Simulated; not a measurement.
# ThB2Ir3 (P6/mmm): ballistic conductance

Wanted: the ballistic conductance of ThB2Ir3 (P6/mmm) along low-index directions, as a figure of merit for narrow wires.

Main program and level: unnamed code; plane-wave DFT, PBEsol, PAW files; ballistic transport by layer matching (Landauer), zero bias.

## Step 1: Set-up

The structure is hexagonal, space group P6/mmm (No. 191). Conventional cell: a = 5.462 Å, b = 5.462 Å, c = 3.252 Å, α = 90.00°, β = 90.00°, γ = 120.00°. Nearest to Th lie 6 B at 3.15 Å and 12 Ir at 3.18 Å and 2 Th at 3.25 Å. Nearest to B lie 6 Ir at 2.26 Å and 3 B at 3.15 Å and 3 Th at 3.15 Å. Ir has 4 B at 2.26 Å and 4 Ir at 2.73 Å and 4 Th at 3.18 Å nearest. Farther neighbours are not listed.

As a file:

```cif
data_structure
_symmetry_space_group_name_H-M 'P6/mmm'
_symmetry_Int_Tables_number 191
_cell_length_a 5.4623
_cell_length_b 5.4623
_cell_length_c 3.2520
_cell_angle_alpha 90.000
_cell_angle_beta 90.000
_cell_angle_gamma 120.000
_cell_volume 84.03
loop_
_atom_site_label
_atom_site_type_symbol
_atom_site_symmetry_multiplicity
_atom_site_Wyckoff_symbol
_atom_site_fract_x
_atom_site_fract_y
_atom_site_fract_z
_atom_site_occupancy
Th1 Th 1 a 0.00000 0.00000 0.00000 1
B1 B 2 c 0.66667 0.33333 0.00000 1
Ir1 Ir 3 g 0.50000 0.00000 0.50000 1
```

## Step 2: Ground state

A single point of the primitive cell comes first: the pressure and the density of states show where the cell and the Fermi level stand.

File input.yaml:

```yaml
crystal:
  lattice:
    - [5.4622920076, 0.0, 0.0]
    - [-2.7311460038, 4.7304836415, 0.0]
    - [0.0, 0.0, 3.25197657]
  atoms:
    - { symbol: Th, position: [0.0, 0.0, 0.0] }
    - { symbol: B, position: [0.6666666667, 0.3333333333, 0.0] }
    - { symbol: B, position: [0.3333333333, 0.6666666667, 0.0] }
    - { symbol: Ir, position: [0.5, 0.0, 0.5] }
    - { symbol: Ir, position: [0.0, 0.5, 0.5] }
    - { symbol: Ir, position: [0.5, 0.5, 0.5] }
hamiltonian:
  xc: pbesol
scf:
  occupations: { method: fermi_dirac, width: 0.1 }
kpoints:
  mp_grid: { grid: [9, 9, 13] }
output:
  dos: { projected: false, e_range: [-8, 6], de: 0.05 }
  forces: true
  stress: true
```

Command:

```sh
> dft run input.yaml --threads 4 --pin off --max-ram 8192MiB --backend cpu --events-out ev --progress --plain --runs-dir out
```

Numbers of over 12 decimals in the logs are rounded to 6 here.

Log:

```text
Engine: dft, x86_64-unknown-linux-gnu
Pseudopotentials: kind: paw
Pseudopotential: Th, paw, valence charge 12, recommended cutoff 420 eV (normal), Th.paw
Pseudopotential: B, paw, valence charge 3, recommended cutoff 420 eV (normal), B.paw
Pseudopotential: Ir, paw, valence charge 17, recommended cutoff 420 eV (normal), Ir.paw
Functional definition: PBEsol
  exchange = pbesol_x
  correlation = pbesol_c
Crystal: 6 atoms, lattice volume = 84.029 Å³
Basis set: ecut = 420 eV, 1661 PW (Γ), exchange–correlation on 80×80×48 points (8 copies of the dense FFT grid, shifted against one another)
Bands: 42, of which v1, the nominal top of the filled ones, is band 35 counted from 1 (34 counted from 0)
Symmetry: 24 space group operations
Space group: P6/mmm (ITA 191), of the structure as read, at distance tolerance 4.4e-5 Å
k-points: 84 of 1053
Non-local potential: Th, projectors of the file, l = 0: 3, l = 1: 2, l = 2: 2, l = 3: 3
Non-local potential: B, projectors of the file, l = 0: 2, l = 1: 2, l = 2: 1
Non-local potential: Ir, projectors of the file, l = 0: 3, l = 1: 2, l = 2: 2, l = 3: 1
PAW form: soft (Blöchl's): semilocal exchange-correlation on the pseudo side does not see the compensation charge
PAW frozen core: Th, regenerated for the run's functional, and the local potential with it (the file was generated under x = pbe(κ = 0.804, μ = 0.219515), c = pbe(β = 0.066725))
PAW frozen core: B, regenerated for the run's functional, and the local potential with it (the file was generated under x = pbe(κ = 0.804, μ = 0.219515), c = pbe(β = 0.066725))
PAW frozen core: Ir, regenerated for the run's functional, and the local potential with it (the file was generated under x = pbe(κ = 0.804, μ = 0.219515), c = pbe(β = 0.066725))
PAW one-centre angular grid: Th, 590 points (default); XC on 64 Gauss nodes
PAW one-centre angular grid: B, 110 points (default); XC on 64 Gauss nodes
PAW one-centre angular grid: Ir, 590 points (default); XC on 64 Gauss nodes
Initial density: superposition of atomic densities (neutral atoms: chi_scale 0, normalization atom), corrected by the library's trained network
Initial wavefunctions: pseudopotential atomic-orbital guess
Functional: x = pbesol(κ = 0.804, μ = 0.123457), c = pbesol(β = 0.046)
SCF iter   1: F=—  HF=-48762.837382 eV  |F-HF|=—  |Δ(HF+E_count)|=         —  Δρ=5.87e-3  dr2=5.94e-2  ethr=1.77e-3  ⟨swp⟩=4.2  Hψ=12007  notcnv=0
preconditioner: auto → Kerker (q_TF=auto, 2.640 Å⁻¹)  [metal: Δε(μ)=0.013 eV  Ē_g=8.008 eV  σ=0.100 eV  W_gap=0.03  n_scr=26 (ndim 8)  ℏωp=26.6 eV  f_vac=0.000  D(μ)=2.42/eV (n_scr^D=8)]
SCF iter   2: F=—  HF=-48762.831391 eV  |F-HF|=—  |Δ(HF+E_count)|=   5.99e-3  Δρ=2.95e-3  dr2=1.41e-2  ethr=8.60e-5  ⟨swp⟩=1.1  Hψ=4207  notcnv=0
SCF iter   3: F=—  HF=-48762.829129 eV  |F-HF|=—  |Δ(HF+E_count)|=   2.26e-3  Δρ=4.83e-4  dr2=2.27e-4  ethr=2.04e-5  ⟨swp⟩=2.0  Hψ=5008  notcnv=0
SCF iter   4: F=—  HF=-48762.829074 eV  |F-HF|=—  |Δ(HF+E_count)|=   5.56e-5  Δρ=9.18e-5  dr2=9.72e-6  ethr=3.29e-7  ⟨swp⟩=2.0  Hψ=5148  notcnv=0
SCF iter   5: F=—  HF=-48762.829068 eV  |F-HF|=—  |Δ(HF+E_count)|=   5.30e-6  Δρ=2.49e-5  dr2=6.62e-7  ethr=1.41e-8  ⟨swp⟩=2.0  Hψ=5022  notcnv=0
SCF iter   6: F=-48762.829068 eV  HF=-48762.829068 eV  |F-HF|=1.49e-8  |Δ(HF+E_count)|=   1.14e-7  Δρ=4.49e-6  dr2=2.39e-8  ethr=1.45e-10  ⟨swp⟩=7.1  Hψ=15437  notcnv=0
SCF 1 converged in 6 iterations: F = -48762.829068 eV  dr2 = 2.39e-8
  greatest PAW one-centre occupation: 1.000 electrons in one spin orbital (limit 2), on the Ir atom at site 5 (counted from 0), in its partial waves of l = 0
SCF converged after 6 iterations
Free energy (F): -48762.829068 eV
Harris-Foulkes:  -48762.829068 eV  (|F-HF|=1.49e-8)
Internal energy: -48762.750394 eV  (E = F + TS)
E sigma→0 (E₀):  -48762.789731 eV
Entropy (-TS):   -0.078674 eV (-13.112 meV/atom)
Fermi energy:    20.663139 eV
--- Per-component energies (eV) ---
  E_band       = -355.902124
  E_kinetic    = 2193.099404
  E_local      = -4844.132639  (includes V_loc(G=0)·N_el)
  E_nonlocal   = 410.160252
  E_hartree    = 1899.192201
  E_xc         = -1251.786624
  E_vxc        = -1156.223972  (∫ρ·V_xc dr)
  E_paw        = -39291.339349  (= ΣΔE_a)
  E_vpaw       = -757.197128  (= ΣTr[D̂ρ^β])
  E_aug_tail   = 0.000175  (compensation charges beyond the density's cutoff)
  E_ewald      = -7878.906418
  E_core_change = 0.962605  (= ΣΔE_core)
  E_smearing   = -0.078674  (= −TS)
  E_closure    = 0.000000  (closes the sum)
  Σ components = -48762.829068   (vs F -48762.829068, Δ=0.00e0)
--- Forces (eV/Å), atoms counted from 1 ---
  atom   1  Th     0.00000000    -0.00000000     0.00000000
  atom   2  B     -0.00000000    -0.00000000    -0.00000000
  atom   3  B      0.00000000     0.00000000     0.00000000
  atom   4  Ir    -0.00000000     0.00000000     0.00000000
  atom   5  Ir     0.00000000     0.00000000     0.00000000
  atom   6  Ir    -0.00000000     0.00000000     0.00000000
  max |Σ_I F_I| component: 3.70e-17 eV/Å
--- Stress (GPa, compression-positive) ---
       -5.372660       0.000000      -0.000000
        0.000000      -5.372660      -0.000000
       -0.000000      -0.000000      -6.584353
  P = ⅓ Tr σ = -5.7766 GPa (-57.766 kbar)
--- Band table (eV; the first three rows and the last of 84) ---
  k-point 0: bands = [... 31 lower, 19.7356, 20.1633, 20.1633, 20.6155, 21.1400, 21.8986, 22.0559, 22.0559, ... 3 higher]
  k-point 1: bands = [... 31 lower, 19.6445, 20.4910, 20.4999, 20.4999, 21.2856, 21.9006, 22.0740, 22.0740, ... 3 higher]
  k-point 2: bands = [... 31 lower, 19.4138, 20.1757, 20.7755, 20.7755, 21.6789, 21.9064, 22.3122, 22.3122, ... 3 higher]
  k-point 83: bands = [... 31 lower, 18.9261, 19.6074, 19.8688, 19.8688, 20.3613, 21.4771, 22.7695, 22.7695, ... 3 higher]
```

Elapsed: 1.4 s, on 4 threads of AMD EPYC 9R45, shared host; peak memory 0.63 GiB; 5.1 s of CPU time.

Numbers from this step:

| Quantity | Value |
| --- | --- |
| free energy | -48762.8291 eV |
| energy at zero smearing | -48762.7897 eV |
| Fermi energy | 20.66 eV |
| pressure | -5.777 GPa |

The density of states has structure finer than the step of the table below, so its rows give means over 0.2 eV, whole bins alone (the curve runs from -8 to 1.8 eV). Peaks (eV: height): -5.85: 7.49, -5.20: 7.72, -4.35: 8.14, -2.60: 7.47, -2.40: 7.32, -2.05: 9.26, 1.75: 8.35.

Cut short of the highest computed levels, where the bands run out. Table of density of states by energy, zero at the Fermi level; means over each step:

| energy (eV) | density of states (states/eV a cell) |
| --- | --- |
| -7.8 | 1.06 |
| -7.6 | 0.667 |
| -7.4 | 0.791 |
| -7.2 | 0.925 |
| -7.0 | 1.23 |
| -6.8 | 2.31 |
| -6.6 | 3.16 |
| -6.4 | 4.00 |
| -6.2 | 3.34 |
| -6.0 | 3.07 |
| -5.8 | 5.92 |
| -5.6 | 3.61 |
| -5.4 | 3.71 |
| -5.2 | 6.15 |
| -5.0 | 6.33 |
| -4.8 | 4.86 |
| -4.6 | 6.36 |
| -4.4 | 6.92 |
| -4.2 | 6.39 |
| -4.0 | 5.92 |
| -3.8 | 4.33 |
| -3.6 | 4.34 |
| -3.4 | 3.89 |
| -3.2 | 5.79 |
| -3.0 | 4.10 |
| -2.8 | 4.00 |
| -2.6 | 5.81 |
| -2.4 | 6.65 |
| -2.2 | 6.94 |
| -2.0 | 7.96 |
| -1.8 | 6.32 |
| -1.6 | 4.58 |
| -1.4 | 4.56 |
| -1.2 | 5.19 |
| -1.0 | 3.27 |
| -0.8 | 2.22 |
| -0.6 | 2.20 |
| -0.4 | 2.01 |
| -0.2 | 2.72 |
| 0.0 | 2.41 |
| 0.2 | 2.27 |
| 0.4 | 2.12 |
| 0.6 | 1.92 |
| 0.8 | 1.89 |
| 1.0 | 1.80 |
| 1.2 | 3.35 |
| 1.4 | 4.64 |
| 1.6 | 5.61 |

The pressure of -5.8 GPa shows that this functional would shrink the cell, by an amount that the stiffness sets; the lattice is kept as given.

## Step 3: Current along the normal of (001)

The cell is set up so that its first two vectors span the (001) plane. A perfect crystal passes every channel, so the count of right-moving states at the Fermi level is the result. The mesh across the current, 16×16, is finer than the density's, because channels open and close sharply across the zone. Energies from -0.27 to 0.27 eV in steps of 0.036 eV cover the slope of the Fermi function at 300 K, so the program can form a conductance.

input.yaml: that of step 2 with these lines changed.

```diff
@@ -17,6 +17,8 @@
 kpoints:
-  mp_grid: { grid: [9, 9, 13] }
+  mp_grid: { grid: [9, 9, 12] }
 output:
-  dos: { projected: false, e_range: [-8, 6], de: 0.05 }
-  forces: true
-  stress: true
+  transmission:
+    leads: [[0, 0]]
+    kmesh: [16, 16]
+    e_range: [-0.27, 0.27]
+    de: 0.036
```

Log:

```text
[...]
Crystal: 6 atoms, lattice volume = 84.029 Å³
Basis set: ecut = 420 eV, 1661 PW (Γ)
Bands: 42, of which v1, the nominal top of the filled ones, is band 35 counted from 1 (34 counted from 0)
Symmetry: 24 space group operations
[...]
k-points: 84 of 972
[...]
SCF iter   1: F=—  HF=-48762.833080 eV  |F-HF|=—  |Δ(HF+E_count)|=         —  Δρ=6.04e-3  dr2=6.37e-2  ethr=1.77e-3  ⟨swp⟩=4.2  Hψ=12041  notcnv=0
[...]
SCF iter   6: F=-48762.824627 eV  HF=-48762.824627 eV  |F-HF|=1.44e-8  |Δ(HF+E_count)|=   1.59e-7  Δρ=4.69e-6  dr2=2.55e-8  ethr=1.45e-10  ⟨swp⟩=5.3  Hψ=10675  notcnv=0
SCF 1 converged in 6 iterations: F = -48762.824627 eV  dr2 = 2.55e-8
[...]
transmission: 18 of 180 steps passed
transmission: 36 of 180 steps passed
[...]
transmission: 180 of 180 steps passed
SCF converged after 6 iterations
Free energy (F): -48762.824627 eV
[...]
Internal energy: -48762.738903 eV  (E = F + TS)
E sigma→0 (E₀):  -48762.781765 eV
Entropy (-TS):   -0.085724 eV (-14.287 meV/atom)
Fermi energy:    20.660281 eV
[...]
--- Band table (eV; the first three rows and the last of 84) ---
  k-point 0: bands = [... 31 lower, 19.7328, 20.1651, 20.1651, 20.6183, 21.1383, 21.8959, 22.0552, 22.0552, ... 3 higher]
  k-point 1: bands = [... 31 lower, 19.6268, 20.4730, 20.5386, 20.5386, 21.3085, 21.8983, 22.0795, 22.0795, ... 3 higher]
  k-point 2: bands = [... 31 lower, 19.3651, 20.1147, 20.7646, 20.7646, 21.7583, 21.9050, 22.3956, 22.3956, ... 3 higher]
  k-point 83: bands = [... 31 lower, 18.9384, 19.6587, 19.6587, 20.0148, 20.1468, 21.2812, 22.7698, 22.7698, ... 3 higher]
--- Transmission ---
  basis      : 223 plane waves across, 6 finite elements along
  points     : 30, standing for a mesh of 16 x 16
  filling    : by the input's occupations and mesh, since the crystals that have channels conduct as metals do. If one of these is a semiconductor, that mesh has misplaced its level
  energies   : 16 from -0.270000 to 0.270000 eV about the Fermi level, 0.036000 eV apart; the leads are filled to 0.000000 eV, and channels, transmission and decay are at 0.018000 eV
  crystal 0  : Th1B2Ir3, at the sites [0, 0], period 3.2520 Å: whole cells are its period
    offset         : up to 0.0000 Å between an atom of the period and one for which it stands
    filled         : 8.6 meV over the level at which it is neutral
    channels       : 3.292969e0 a spin
    conductance    : 9.9320e14 S/m² at 300 K; may be off by some 0.0 % by where its bands' edges are placed, 3.2 % from the k-mesh, 0.4 % from the distance to neutral
```

Run time: 78 s. Hardware: 4 threads; peak memory 0.92 GiB; 4.2 min of CPU time.

This step gave:

```
free energy                                : -48762.8246 eV
energy at zero smearing                    : -48762.7818 eV
cell area                                  : 25.84 Å²
ballistic conductance of the lead          : 9.93e14 S/m²
estimated errors of the lead's conductance : 0, 3.2, 0.4 % (band edges, k-mesh, distance from neutral)
lead conductance per cell                  : 3.312 G₀
```

Per spin. Open channels, zone mean, lead against energy, zero at the Fermi level:

| energy (eV) | open channels, zone mean, lead |
| --- | --- |
| -0.270 | 3.30 |
| -0.234 | 3.39 |
| -0.198 | 3.53 |
| -0.162 | 3.51 |
| -0.126 | 3.44 |
| -0.090 | 3.48 |
| -0.054 | 3.46 |
| -0.018 | 3.36 |
| 0.018 | 3.29 |
| 0.054 | 3.25 |
| 0.090 | 3.27 |
| 0.126 | 3.16 |
| 0.162 | 3.21 |
| 0.198 | 3.28 |
| 0.234 | 3.21 |
| 0.270 | 3.32 |

Open channels over k1 and k2. At -0.0180 eV from the Fermi level (the log's summary may quote the solved energy on the other side of it).

Ten even steps from '_' (3.00) to '@' (6.00):
```
****____________******________**
**__________________**__________
________________________________
__________--__--________________
________--________--____________
**__________________________****
**______--____________--______**
****____________@@____________**
****______--____________--______
******__________________________
______________--________--______
__________________--__--________
________________________________
**__________**__________________
****________******____________**
******______**********______****
```
Columns: k1 (b1) from -0.5 to 0.438; rows upwards: k2 (b2) from -0.5 to 0.438.

K parallel (0, 0); listed up to 1.5 Å⁻¹. Table of Im kz of the slowest decaying states by energy, zero at the Fermi level:

| energy (eV) | decay 1 (Å⁻¹) | decay 2 (Å⁻¹) | decay 3 (Å⁻¹) | decay 4 (Å⁻¹) |
| --- | --- | --- | --- | --- |
| -0.270 | 0.327 | 0.334 | 0.493 | 0.528 |
| -0.234 | 0.319 | 0.341 | 0.495 | 0.530 |
| -0.198 | 0.312 | 0.346 | 0.497 | 0.533 |
| -0.162 | 0.303 | 0.352 | 0.499 | 0.535 |
| -0.126 | 0.295 | 0.357 | 0.500 | 0.537 |
| -0.090 | 0.287 | 0.362 | 0.502 | 0.539 |
| -0.054 | 0.278 | 0.367 | 0.503 | 0.541 |
| -0.018 | 0.0639 | 0.269 | 0.371 | 0.504 |
| 0.018 | 0.0998 | 0.259 | 0.375 | 0.506 |
| 0.054 | 0.125 | 0.250 | 0.379 | 0.507 |
| 0.090 | 0.145 | 0.240 | 0.383 | 0.508 |
| 0.126 | 0.0274 | 0.162 | 0.230 | 0.386 |
| 0.162 | 0.0557 | 0.176 | 0.220 | 0.389 |
| 0.198 | 0.0731 | 0.184 | 0.214 | 0.392 |
| 0.234 | 0.0866 | 0.181 | 0.217 | 0.395 |
| 0.270 | 0.0977 | 0.171 | 0.225 | 0.398 |

The program's largest error estimate for it is 3.2 %, from the k-mesh.

By hand: G/A = G0 N/A = 7.748×10⁻⁵ S × 3.312 / 25.84×10⁻²⁰ m² = 0.993×10¹⁵ S/m², with N the thermal mean of the channels per spin.

[end of part 1 of 2]

[Logs are printed without paths, hosts, clocks, repeated set-up lines and the standing remarks that a program may print on its own settings, such as how far it seeks lower states.]

[Hosts, paths, dates, database ids (printed as entryN), source tags and the programs' standing remarks are cut or masked in the printed files.]
